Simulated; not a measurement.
# GaAs (F-43m): modes against uniaxial strain along [110], part 3 of 3

Aim: how do the optical modes of GaAs (F-43m) shift and split under this strain?

DFT PBE, scalar-relativistic, plane waves, PAW; PAW set soft_1.

So far, highest optical mode at the zone centre (no LO-TO term) (cm⁻¹): step 4 (zone-centre response at rest) 252; step 6 (strain 4 %) 250.

### 8. Zone-centre modes of the member: uniaxial strain of -4 % along [110]

The zone-centre modes follow for uniaxial strain of -4 % along [110].

input.yaml

```yaml
crystal:
  lattice:
    - [-0.0587726002, 2.8168018934, 2.9195651915]
    - [2.8168018934, -0.0587726002, 2.9195651915]
    - [2.7580292932, 2.7580292932, 0.0]
  atoms:
    - { symbol: Ga, position: [0.0027415011, 0.0027415011, -0.0027415011] }
    - { symbol: As, position: [0.7472584989, 0.7472584989, 0.7527415011] }
kpoints:
  mp_grid: { grid: [12, 12, 12] }
hamiltonian:
  xc: pbe
  pseudopotentials: { kind: paw, paw: { folder: soft_1 } }
scf:
  occupations: { method: gaussian, width: 0.02 }
output:
  eigenvalues: true
phonons:
  method: dfpt
```

Launch:

```bash
> dft run input.yaml --threads 4 --pin off --max-ram 10240MiB --backend cpu --events-out ev --progress --plain --runs-dir out
```

Numbers of over 12 decimals in the logs are rounded to 6 here.

What it wrote:

```text
[...]
Crystal: 2 atoms, lattice volume = 46.310 Å³
Basis set: ecut = 420 eV, 905 PW (Γ), exchange–correlation on 60×60×60 points (8 copies of the dense FFT grid, shifted against one another)
Bands: 18, of which v1, the nominal top of the filled ones, is band 14 counted from 1 (13 counted from 0)
Symmetry: 4 space group operations
k-points: 476 of 1728 (irreducible under 2 space group operations, time reversal used)
[...]
k-point 1: bands = [... 10 lower, -4.8671, 6.4309, 7.4037, 7.4748, 8.7552, 11.2653, 11.5252, 11.7540]
  k-point 2: bands = [... 10 lower, -4.6280, 5.0049, 7.1624, 7.1681, 9.0051, 11.6761, 11.8068, 12.4756]
  k-point 475: bands = [... 10 lower, -2.6479, 0.7689, 4.9370, 5.4248, 9.0339, 9.7432, 17.4905, 17.6457]
[...]
ASR residual: 2.627e-5 → 0.000e0 eV/Å²; symmetrization residual: 2.426e-6 eV/Å²
  ASR residual per site (eV/Å²): 2.29e-5 2.63e-5
  Γ frequencies (cm⁻¹): 0.00 0.00 0.00 252.90 259.02 262.39
[...]
[key lines of the parts left out:]
SCF converged after 10 iterations
Free energy (F): -8639.846272 eV
Fermi energy:    7.873217 eV
```

Wall time 56 s (4 threads of Arm Neoverse V1, shared host); peak memory 1.4 GiB; 3.5 min of CPU time.

This step gave:

| Item | Value |
| --- | --- |
| sum-rule residual before enforcement | 2.63e-5 eV/Å² |
| highest optical mode at the zone centre (no LO-TO term) | 262.4 cm⁻¹ |
| lowest optical zone-centre mode | 252.9 cm⁻¹ |

Without the LO-TO term. Patterns of degenerate modes are one choice out of their space. Modes at Γ, with each element's share of the kinetic energy:

```
mode  frequency (cm⁻¹)  symmetry  Ga %  As %
   1               0.0  acoustic    48    52
   2               0.0  acoustic    48    52
   3               0.0  acoustic    48    52
   4             252.9        B2    52    48
   5             259.0        A1    52    48
   6             262.4        B1    52    48
```

Without the LO-TO term the lowest optical mode is real, 253 cm⁻¹, and the highest lies at 262.4 cm⁻¹.

For the highest optical mode at the zone centre (no LO-TO term), step 4 gave 252 cm⁻¹; this run, with strain -4 %, gives 262 cm⁻¹ (+4 %).

### 9. All members side by side

The members are set side by side, also those not shown above.

Stress is positive in compression; energies are extrapolated to zero smearing, and E0 is that at rest; the edges not held and the atoms are relaxed in each cell; all runs use 12×12×12 k points and Gaussian smearing of 0.02 eV. State of the crystal along the series:

```csv
strain (%),stress along the axis (GPa),free strain along [-110] (%),free strain along [001] (%),E - E0 (meV/atom),gap on mesh (eV)
-4,4.641,0.09145,1.623,13.43,0.05052
-3,3.392,0.06429,1.223,7.402,0.09477
-2,2.204,0.04027,0.8204,3.224,0.1269
-1,1.073,0.01866,0.4144,0.7912,0.1484
0,8.57e-4,0,0,0,0.1614
1,-1.01,-0.01508,-0.4159,0.755,0.09837
2,-1.954,-0.02072,-0.8305,2.941,0.08265
3,-2.853,-0.02179,-1.252,6.465,0.09095
4,-3.703,-0.02434,-1.677,11.25,0.1086
```

Optical modes are counted from below at rest and tracked from member to member by their patterns, and modes that stay within 0.3 cm⁻¹ of each other stand once; labels, where given, are those at rest; the edges not held and the atoms are relaxed in each cell; all runs use 12×12×12 k points and Gaussian smearing of 0.02 eV. Optical modes along the series:

```
strain (%)  optical mode 1 T2, moving along [110] (cm⁻¹)  optical mode 2 T2, moving along [001] (cm⁻¹)  optical mode 3 T2, moving along [-110] (cm⁻¹)
        -4                                         262.4                                           259                                          252.9
        -3                                         260.4                                         257.6                                          252.5
        -2                                         257.9                                         255.6                                          252.2
        -1                                         255.1                                         253.7                                            252
         0                                         251.9                                         251.9                                          251.9
         1                                         248.2                                         250.1                                          251.8
         2                                         243.8                                         248.2                                          250.4
         3                                         239.6                                         246.4                                          249.7
         4                                         235.4                                         244.7                                          249.8
```

Value and slope at zero strain of a cubic (a lower polynomial where under five rows exist) through the rows within 2 % of rest. Slopes at rest:

| mode | frequency (cm⁻¹) | shift per percent of strain (cm⁻¹) | shift per GPa of compressive stress (cm⁻¹) |
| --- | --- | --- | --- |
| optical mode 1 T2, moving along [110] | 251.9 | -3.42 | 3.28 |
| optical mode 2 T2, moving along [001] | 251.9 | -1.82 | 1.75 |
| optical mode 3 T2, moving along [-110] | 252 | 0 | 0 |

### 10. Outcome

```json
{"members": "9", "highest optical mode at the zone centre (no LO-TO term), at rest": "251.9 cm⁻¹", "Young’s modulus along [110]": "104 GPa", "optical mode 1 T2, moving along [110], shift per percent": "-3.42 cm⁻¹", "optical mode 2 T2, moving along [001], shift per percent": "-1.82 cm⁻¹", "optical mode 3 T2, moving along [-110], shift per percent": "0.00 cm⁻¹"}
```

The stress changes by 1.04 GPa for each percent, a Young’s modulus of 104 GPa along [110]. For each percent the free edges respond with -0.02 % along [-110] and -0.42 % along [001]. The strain lowers the symmetry: the level at 251.9 cm⁻¹ splits, into 262.4, 259.0 and 252.9 cm⁻¹ at -4 %. Within 2 % of rest optical mode 3 T2, moving along [-110] bends away from a straight line, so a single slope holds only near rest. The fastest shift in the table of slopes is -3.4 cm⁻¹ for each percent (optical mode 1 T2, moving along [110]), or 3.3 cm⁻¹ for each GPa of compressive stress. For small strain, the measured shift of a line that Raman or infrared light can see, divided by its slope, estimates the stress, if the state of stress is of this kind. These are harmonic frequencies at zero temperature: anharmonic shifts, linewidths and thermal expansion are left out. Only the zone centre was solved, so an instability at another wavevector cannot show here.

[Logs are printed without paths, hosts, clocks, repeated set-up lines and the standing remarks that a program may print on its own settings, such as how far it seeks lower states.]

[Hosts, paths, dates, database ids (printed as entryN), source tags and the programs' standing remarks are cut or masked in the printed files.]
